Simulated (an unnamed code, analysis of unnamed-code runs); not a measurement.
**Al_i (8-fold void) in Al2O3 (R-3c), charge +3**

Wanted: the geometry of Al_i (8-fold void) at charge +3 in Al2O3 (R-3c), and the states that it brings. We take a cell of 80 host atoms with 1 Al put in.

Calculated with the unnamed code; plane-wave PAW DFT, PBE; relaxation and single points of a defect supercell at fixed charge in a uniform background.

## 1. The starting structure

The cell holds 81 atoms: 33 Al and 48 O. Its edges and angles: a = 10.361 Å, b = 10.361 Å, c = 10.361 Å, α = 55.3°, β = 55.3°, γ = 55.3°. It derives from Al2O3 (space group R-3c). Nearest the centre at fractional (0.495, 0.496, 0.009): Al81 at 0.00 Å, Al63 at 1.94 Å, Al12 at 1.94 Å, O47 at 1.94 Å, O10 at 1.94 Å, O28 at 2.00 Å, O59 at 2.00 Å, O75 at 2.05 Å. The cell carries charge +3.

As a file:

```xyz
81
Lattice="4.8079 2.7758 8.7484 -4.8079 2.7758 8.7484 0.0000 -5.5517 8.7484" Properties=species:S:1:pos:R:3 pbc="T T T"
Al    0.0000    0.0000    8.5020
Al    0.0000    0.0000   11.1819
Al    0.0000    0.0000    1.9407
Al    0.0000    0.0000    4.6206
O     0.9320   -1.3879    5.4678
O     1.6680    0.1132    7.6549
O    -1.6680   -0.1132    5.4678
O     0.7360    1.5011    5.4678
O    -0.7360   -1.5011    7.6549
O    -0.9320    1.3879    7.6549
Al    0.0000   -2.7758   12.8762
Al    0.0000   -2.7758   15.5562
Al    0.0000   -2.7758    6.3149
Al    0.0000   -2.7758    8.9948
O     0.9320   -4.1637    9.8420
O     1.6680   -2.6626   12.0291
O    -1.6680   -2.8890    9.8420
O     0.7360   -1.2747    9.8420
O    -0.7360   -4.2769   12.0291
O    -0.9320   -1.3879   12.0291
Al   -2.4039    1.3879   12.8762
Al   -2.4039    1.3879   15.5562
Al   -2.4039    1.3879    6.3149
Al   -2.4039    1.3879    8.9948
O    -1.4719    0.0000    9.8420
O    -0.7360    1.5011   12.0291
O    -4.0719    1.2747    9.8420
O    -1.6680    2.8890    9.8420
O    -3.1399   -0.1132   12.0291
O    -3.3360    2.7758   12.0291
Al   -2.4039   -1.3879   17.2504
Al   -2.4039   -1.3879   19.9304
Al   -2.4039   -1.3879   10.6891
Al   -2.4039   -1.3879   13.3691
O    -1.4719   -2.7758   14.2162
O    -0.7360   -1.2747   16.4033
O    -4.0719   -1.5011   14.2162
O    -1.6680    0.1132   14.2162
O    -3.1399   -2.8890   16.4033
O    -3.3360    0.0000   16.4033
Al    2.4039    1.3879   12.8762
Al    2.4039    1.3879   15.5562
Al    2.4039    1.3879    6.3149
Al    2.4039    1.3879    8.9948
O     3.3360    0.0000    9.8420
O     4.0719    1.5011   12.0291
O     0.7360    1.2747    9.8420
O     3.1399    2.8890    9.8420
O     1.6680   -0.1132   12.0291
O     1.4719    2.7758   12.0291
Al    2.4039   -1.3879   17.2504
Al    2.4039   -1.3879   19.9304
Al    2.4039   -1.3879   10.6891
Al    2.4039   -1.3879   13.3691
O     3.3360   -2.7758   14.2162
O     4.0719   -1.2747   16.4033
O     0.7360   -1.5011   14.2162
O     3.1399    0.1132   14.2162
O     1.6680   -2.8890   16.4033
O     1.4719    0.0000   16.4033
Al    0.0000    2.7758   17.2504
Al    0.0000    2.7758   19.9304
Al    0.0000    2.7758   10.6891
Al    0.0000    2.7758   13.3691
O     0.9320    1.3879   14.2162
O     1.6680    2.8890   16.4033
O    -1.6680    2.6626   14.2162
O     0.7360    4.2769   14.2162
O    -0.7360    1.2747   16.4033
O    -0.9320    4.1637   16.4033
Al    0.0000    0.0000   21.6246
Al    0.0000    0.0000   24.3046
Al    0.0000    0.0000   15.0633
Al    0.0000    0.0000   17.7433
O     0.9320   -1.3879   18.5904
O     1.6680    0.1132   20.7775
O    -1.6680   -0.1132   18.5904
O     0.7360    1.5011   18.5904
O    -0.7360   -1.5011   20.7775
O    -0.9320    1.3879   20.7775
Al   -0.0052    2.6989    8.7484
```

Known beforehand: the electronic dielectric constant, (3.29, 3.29, 3.26), and the static one, (9.66, 9.66, 11.75), from a response run on this crystal (DFPT, PBEsol) at that run's own cell.

The cell's shortest repeat is 9.6 Å.

## 2. Geometry, PBE

Each atom starts 0.05 Å or so off its site in a random direction. Forces are taken at the zone centre alone. The cell holds 3 electrons fewer than the neutral one, with a uniform background that keeps it neutral on the whole.

Input file qp3.relax_smeared/input.yaml:

```yaml
crystal:
  lattice:
    - [2.40394176, 1.38791642, 4.3742071]
    - [-2.40394176, 1.38791642, 4.3742071]
    - [0.0, -2.77583285, 4.3742071]
  atoms:
    - { symbol: Al, position: [0.64788771, 0.64788771, 0.64788771] }
    - { symbol: Al, position: [0.85211229, 0.85211229, 0.85211229] }
    - { symbol: Al, position: [0.14788771, 0.14788771, 0.14788771] }
    - { symbol: Al, position: [0.35211229, 0.35211229, 0.35211229] }
    - { symbol: O, position: [0.44385086, 0.05614914, 0.75] }
    - { symbol: O, position: [0.94385086, 0.25, 0.55614914] }
    - { symbol: O, position: [0.05614914, 0.75, 0.44385086] }
    - { symbol: O, position: [0.75, 0.44385086, 0.05614914] }
    - { symbol: O, position: [0.25, 0.55614914, 0.94385086] }
    - { symbol: O, position: [0.55614914, 0.94385086, 0.25] }
  supercell: [2, 2, 2]
  defects:
    - { interstitial: { symbol: Al, position: [0.494839, 0.495925, 0.009237] } }
total_charge: 3
basis:
  ecutwfc: 420
  xc_grid: 2
hamiltonian:
  xc: pbe
  pseudopotentials: { kind: paw, paw: { folder: soft_1 } }
kpoints:
  mp_grid: { grid: [1, 1, 1] }
scf:
  occupations: { method: fermi_dirac, width: 0.01 }
  max_iter: 80
output:
  forces: true
  charged_corrections: { epsilon: [3.29, 3.29, 3.26], static_epsilon: [9.66, 9.66, 11.75] }
relax:
  f_tol: 0.01
  max_steps: 80
  random_displacement: { amplitude: 0.05, seed: 5294 }
checkpoint:
  write: "../qp3.relax_smeared.run"
  compress: false
  write_wavefunctions: true
  write_every: 100000
```

Run with:

```sh
> dft run input.yaml --threads 4 --pin off --max-ram 11304MiB --backend cpu --events-out ev --progress --plain --runs-dir out
```

Numbers of over 12 decimals in the logs are rounded to 6 here.

What it wrote:

```text
[... repeated set-up lines and file paths are left out, and long positions are rounded to six places ...]
Engine: dft, aarch64-unknown-linux-gnu
Pseudopotentials: kind: paw
Pseudopotential: Al, paw, valence charge 3, recommended cutoff 420 eV (normal), soft_1/Al.paw
Pseudopotential: O, paw, valence charge 6, recommended cutoff 420 eV (normal), soft_1/O.paw
Functional definition: PBE
  parameter kappa = 0.804
  parameter beta = 0.066725
  exchange = pbe_x(kappa = kappa, mu = beta*pi^2/3)
  correlation = pbe_c(beta = beta)
Crystal: 81 atoms, lattice volume = 700.532 Å³
Basis set: ecut = 420 eV, 13721 PW (Γ), exchange–correlation on 144×144×144 points (8 copies of the dense FFT grid, shifted against one another)
Bands: 273, of which v1, the nominal top of the filled ones, is band 192 counted from 1 (191 counted from 0)
Symmetry: 1 space group operations
k-points: 1
Non-local potential: Al, projectors of the file, l = 0: 2, l = 1: 2, l = 2: 1
Non-local potential: O, projectors of the file, l = 0: 2, l = 1: 2, l = 2: 1
PAW form: soft (Blöchl's): semilocal exchange-correlation on the pseudo side does not see the compensation charge
PAW one-centre angular grid: Al, 110 points (default); XC on 64 Gauss nodes
PAW one-centre angular grid: O, 110 points (default); XC on 64 Gauss nodes
Initial density: superposition of atomic densities (chi_scale 0.1, normalization cell, long waves kept (reshape's long-wave potential 0.25 eV rms))
Initial wavefunctions: pseudopotential atomic-orbital guess
Functional: x = pbe(κ = 0.804, μ = 0.219515), c = pbe(β = 0.066725)
SCF iter   1: F=—  HF=-45150.556981 eV  |F-HF|=—  |Δ(HF+E_count)|=         —  Δρ=1.43e-1  dr2=1.36e2  ethr=3.10e-3  ⟨swp⟩=7.0  Hψ=1294  notcnv=0  defer=22
preconditioner: auto → Resta (q_TF=auto, 2.468 Å⁻¹)  ε∞=3.3  [insulator: Δε(μ)=4.638 eV  Ē_g=18.067 eV  σ=0.010 eV  W_gap=1.00  n_scr=174 (ndim 8)  ℏωp=27.5 eV  f_vac=0.000  D(μ)=0.00/eV (n_scr^D=0)  ε∞_Penn≈3.3]
SCF iter   2: F=—  HF=-45117.075848 eV  |F-HF|=—  |Δ(HF+E_count)|=    3.35e1  Δρ=4.83e-2  dr2=1.70e1  ethr=3.10e-3  ⟨swp⟩=2.0  Hψ=510  notcnv=0  defer=76
SCF iter   3: F=—  HF=-45113.135478 eV  |F-HF|=—  |Δ(HF+E_count)|=    3.94e0  Δρ=1.74e-2  dr2=1.40e0  ethr=3.10e-3  ⟨swp⟩=3.0  Hψ=510  notcnv=0  defer=76
SCF iter   4: F=—  HF=-45113.043571 eV  |F-HF|=—  |Δ(HF+E_count)|=   9.19e-2  Δρ=1.42e-3  dr2=1.20e-2  ethr=3.64e-4  ⟨swp⟩=4.0  Hψ=395  notcnv=0  defer=76
SCF iter   5: F=—  HF=-45113.050747 eV  |F-HF|=—  |Δ(HF+E_count)|=   7.18e-3  Δρ=4.71e-4  dr2=1.54e-3  ethr=3.11e-6  ⟨swp⟩=2.0  Hψ=460  notcnv=0  defer=76
SCF iter   6: F=—  HF=-45113.051847 eV  |F-HF|=—  |Δ(HF+E_count)|=   1.10e-3  Δρ=1.23e-4  dr2=1.08e-4  ethr=4.00e-7  ⟨swp⟩=2.0  Hψ=353  notcnv=0  defer=76
SCF iter   7: F=—  HF=-45113.051863 eV  |F-HF|=—  |Δ(HF+E_count)|=   1.61e-5  Δρ=4.04e-5  dr2=8.80e-6  ethr=2.82e-8  ⟨swp⟩=2.0  Hψ=388  notcnv=0  defer=76
SCF iter   8: F=-45113.051861 eV  HF=-45113.051862 eV  |F-HF|=3.30e-7  |Δ(HF+E_count)|=   1.08e-6  Δρ=1.06e-5  dr2=5.90e-7  ethr=6.51e-10  ⟨swp⟩=4.0  Hψ=804  notcnv=0
SCF 1 converged in 8 iterations: F = -45113.051861 eV  dr2 = 5.90e-7
  greatest PAW one-centre occupation: 0.866 electrons in one spin orbital (limit 2), on the O atom at site 9 (counted from 0), in its partial waves of l = 0
relax step   1: F+E_penalty+E_count = -45113.05186126 eV  Δ(F+E_penalty+E_count) = +0.000e0 eV  max|allowed force component| = 1.753e1 eV/Å  Δτ_max = 0.0000 Å  (8 SCF iters, dr2 threshold 2.50e-6 eV, accepted)
[... the SCF cycles and remarks between the steps are left out from here to the last step ...]
relax step   2: F+E_penalty+E_count = -45121.00849928 eV  Δ(F+E_penalty+E_count) = -7.957e0 eV  max|allowed force component| = 7.468e0 eV/Å  Δτ_max = 0.1982 Å  (6 SCF iters, dr2 threshold 1.00e-4 eV, accepted)
relax step   3: F+E_penalty+E_count = -45124.32138383 eV  Δ(F+E_penalty+E_count) = -3.313e0 eV  max|allowed force component| = 5.523e-1 eV/Å  Δτ_max = 0.2000 Å  (6 SCF iters, dr2 threshold 1.00e-4 eV, accepted)
relax step   4: F+E_penalty+E_count = -45124.34711560 eV  Δ(F+E_penalty+E_count) = -2.573e-2 eV  max|allowed force component| = 2.445e-2 eV/Å  Δτ_max = 0.0318 Å  (4 SCF iters, dr2 threshold 1.91e-5 eV, accepted)
relax step   5: F+E_penalty+E_count = -45124.34711793 eV  Δ(F+E_penalty+E_count) = -2.334e-6 eV  max|allowed force component| = 2.379e-2 eV/Å  Δτ_max = 0.0000 Å  (4 SCF iters, accepted)
SCF iter   1: F=—  HF=-45124.346768 eV  |F-HF|=—  |Δ(HF+E_count)|=         —  Δρ=1.27e-4  dr2=1.12e-4  ethr=1.39e-7  ⟨swp⟩=4.0  Hψ=639  notcnv=0  defer=77
SCF iter   2: F=—  HF=-45124.346743 eV  |F-HF|=—  |Δ(HF+E_count)|=   2.50e-5  Δρ=6.42e-5  dr2=2.98e-5  ethr=2.93e-8  ⟨swp⟩=1.0  Hψ=314  notcnv=0  defer=77
SCF iter   3: F=—  HF=-45124.347269 eV  |F-HF|=—  |Δ(HF+E_count)|=   5.26e-4  Δρ=2.07e-5  dr2=2.12e-6  ethr=7.75e-9  ⟨swp⟩=2.0  Hψ=366  notcnv=0  defer=77
SCF iter   4: F=—  HF=-45124.347268 eV  |F-HF|=—  |Δ(HF+E_count)|=   3.79e-7  Δρ=6.49e-6  dr2=1.90e-7  ethr=5.52e-10  ⟨swp⟩=2.0  Hψ=386  notcnv=0  defer=77
SCF iter   5: F=-45124.347268 eV  HF=-45124.347268 eV  |F-HF|=3.78e-10  |Δ(HF+E_count)|=   8.72e-9  Δρ=1.07e-6  dr2=6.23e-9  ethr=2.60e-11  ⟨swp⟩=4.0  Hψ=675  notcnv=0
SCF 6 converged in 5 iterations: F = -45124.347268 eV  dr2 = 6.23e-9
relax step   6: F+E_penalty+E_count = -45124.34726817 eV  Δ(F+E_penalty+E_count) = -1.502e-4 eV  max|allowed force component| = 1.941e-3 eV/Å  Δτ_max = 0.0019 Å  (5 SCF iters, accepted)
NSCF: frozen V_eff on 1 k-points
the band table was solved once a step of the walk had ended and its energy, with any forces and stress, was formed, with the checks that follow a solve (1361 applications of the Hamiltonian). They found nothing against the state; [...]
SCF converged after 5 iterations
Free energy (F): -45124.347268 eV
Harris-Foulkes:  -45124.347268 eV  (|F-HF|=3.78e-10)
Internal energy: -45124.347268 eV  (E = F + TS)
E sigma→0 (E₀):  -45124.347268 eV
Fermi energy:    10.409744 eV
--- Per-component energies (eV) ---
  E_band       = 465.917445
  E_kinetic    = 9091.155329
  E_local      = -15888.606607  (includes V_loc(G=0)·N_el)
  E_nonlocal   = 2805.960147
  E_hartree    = 6058.820019
  E_xc         = -4742.414749
  E_vxc        = -5434.890234  (∫ρ·V_xc dr)
  E_paw        = -23324.403151  (= ΣΔE_a)
  E_vpaw       = -2225.374850  (= ΣTr[D̂ρ^β])
  E_aug_tail   = 0.037913  (compensation charges beyond the density's cutoff)
  E_ewald      = -19124.896169
  E_smearing   = -0.000000  (= −TS)
  E_closure    = 0.000000  (closes the sum)
  E_deformation_potential = 55.485190  (in the stress; not in F)
  Σ components = -45124.347268   (vs F -45124.347268, Δ=0.00e0)
--- Forces (eV/Å), atoms counted from 1 ---
  atom   1  Al    -0.00018943     0.00025699    -0.00008615
  atom   2  Al     0.00012674    -0.00043924     0.00010136
  [... 7 atoms left out ...]
  atom  10  O      0.00046790     0.00037174     0.00042185
  [... 1 atom left out ...]
  atom  12  Al    -0.00048575     0.00017344     0.00161798
  [... 15 atoms left out ...]
  atom  28  O      0.00029001    -0.00004262    -0.00019243
  [... 7 atoms left out ...]
  atom  36  O      0.00013660    -0.00061491     0.00048047
  [... 10 atoms left out ...]
  atom  47  O     -0.00010284     0.00027495    -0.00006292
  [... 11 atoms left out ...]
  atom  59  O     -0.00034380     0.00016786     0.00007404
  [... 3 atoms left out ...]
  atom  63  Al     0.00013714    -0.00014587    -0.00190536
  [... 11 atoms left out ...]
  atom  75  O     -0.00036229    -0.00005289    -0.00014579
  [... 5 atoms left out ...]
  atom  81  Al     0.00050221     0.00005333    -0.00001091
  max |Σ_I F_I| component: 6.54e-6 eV/Å
--- Charged-cell corrections in eV (Makov–Payne, q = +3.000 e, ε = [9.660, 9.660, 11.750]) ---
  F (periodic)     = -45124.347268  (uncorrected; the corrections below are reported, never added to it)
  E_corr1          = +2.043576  (monopole, q²α_M/2ε̄L, of the cell on which ε is isotropic)
  F Makov-Payne    = -45122.303692  (F + E_corr1; no measured alignment; for a localised charge, not one spread in a band: unchecked)
  no potential alignment in this run, which stands beside a crystal: run the host's input off dft write-host-input, and read the two finished runs by dft place-levels (neither reads a slab, a wire or a sheet, whose cell leaves a vacuum)
--- Band table (eV) ---
  k-point 0: bands = ["-11.7244", "-10.9251", "-10.7130", "-10.5740", [... 265 left out ...] "20.3679", "20.4599", "20.4600", "20.5039"]
--- Relaxed structure (6 steps of the walk, 6 accepted, 0 SCFs on fresh bases) ---
  F+E_penalty+E_count = -45124.34726817 eV   max|allowed force component| = 1.941e-3 eV/Å
  atoms:
    - { symbol: Al, position: [0.318499, 0.317390, 0.332660] }
    - { symbol: Al, position: [0.423972, 0.426862, 0.429005] }
    [... 7 atoms left out ...]
    - { symbol: O, position: [0.296694, 0.463563, 0.115729] }
    [... 1 atom left out ...]
    - { symbol: Al, position: [0.410838, 0.410533, 0.910932] }
    [... 15 atoms left out ...]
    - { symbol: O, position: [0.384176, 0.702826, 0.036060] }
    [... 7 atoms left out ...]
    - { symbol: O, position: [0.463848, 0.615345, 0.796795] }
    [... 10 atoms left out ...]
    - { symbol: O, position: [0.535956, 0.383896, 0.203209] }
    [... 11 atoms left out ...]
    - { symbol: O, position: [0.615627, 0.296416, 0.963950] }
    [... 3 atoms left out ...]
    - { symbol: Al, position: [0.588978, 0.588697, 0.089076] }
    [... 11 atoms left out ...]
    - { symbol: O, position: [0.703106, 0.535676, 0.884281] }
    [... 5 atoms left out ...]
    - { symbol: Al, position: [0.499897, 0.499626, 4.01447877013128e-6] }
```

Run time: 26 s. Hardware: 4 threads of Arm Neoverse V1, shared host; peak memory 1 GiB; 98 s of CPU time.

Step by step:

```csv
step,energy less that of the first step (eV),largest force component (eV/Å)
1,0.0000,17.5304
2,-7.9566,7.4683
3,-11.2695,0.5523
4,-11.2953,0.0245
5,-11.2953,0.0238
6,-11.2954,0.0019
```

The atoms that moved most (Å, from the sites as typed, ahead of the random displacement, the mean shift of all atoms taken out):

```
atom      dx      dy      dz  length
Al12   0.000  -0.001  -0.397   0.397
Al63   0.000  -0.001   0.397   0.397
Al11   0.000  -0.001  -0.198   0.198
Al64   0.000  -0.001   0.198   0.198
 O36   0.006  -0.153   0.013   0.153
 O75  -0.128  -0.082  -0.013   0.153
 O28   0.135  -0.071  -0.013   0.153
 O59  -0.135   0.070   0.013   0.152
```

The largest force component ends at 0.0019 eV/Å, within the tolerance of 0.01 eV/Å. The energy fell by 11.30 eV, counted from the randomly displaced start.

Neighbours of Al81 at the end:

```
atom  distance (Å)
 O28         1.876
 O36         1.876
 O47         1.876
 O10         1.876
 O75         1.876
 O59         1.876
Al12         2.338
Al63         2.338
```

(Continued in part 2 of 2.)

[Logs are printed without paths, hosts, clocks, repeated set-up lines and the standing remarks that a program may print on its own settings, such as how far it seeks lower states.]

[Hosts, paths, dates, database ids (printed as entryN), source tags and the programs' standing remarks are cut or masked in the printed files.]

[A defect's name tells the site on which it was built; relaxed atoms can leave that site.]

[For some hosts the program warned that the k-mesh of the response run may be too coarse for force constants and the static dielectric constant; such warnings are not shown here.]
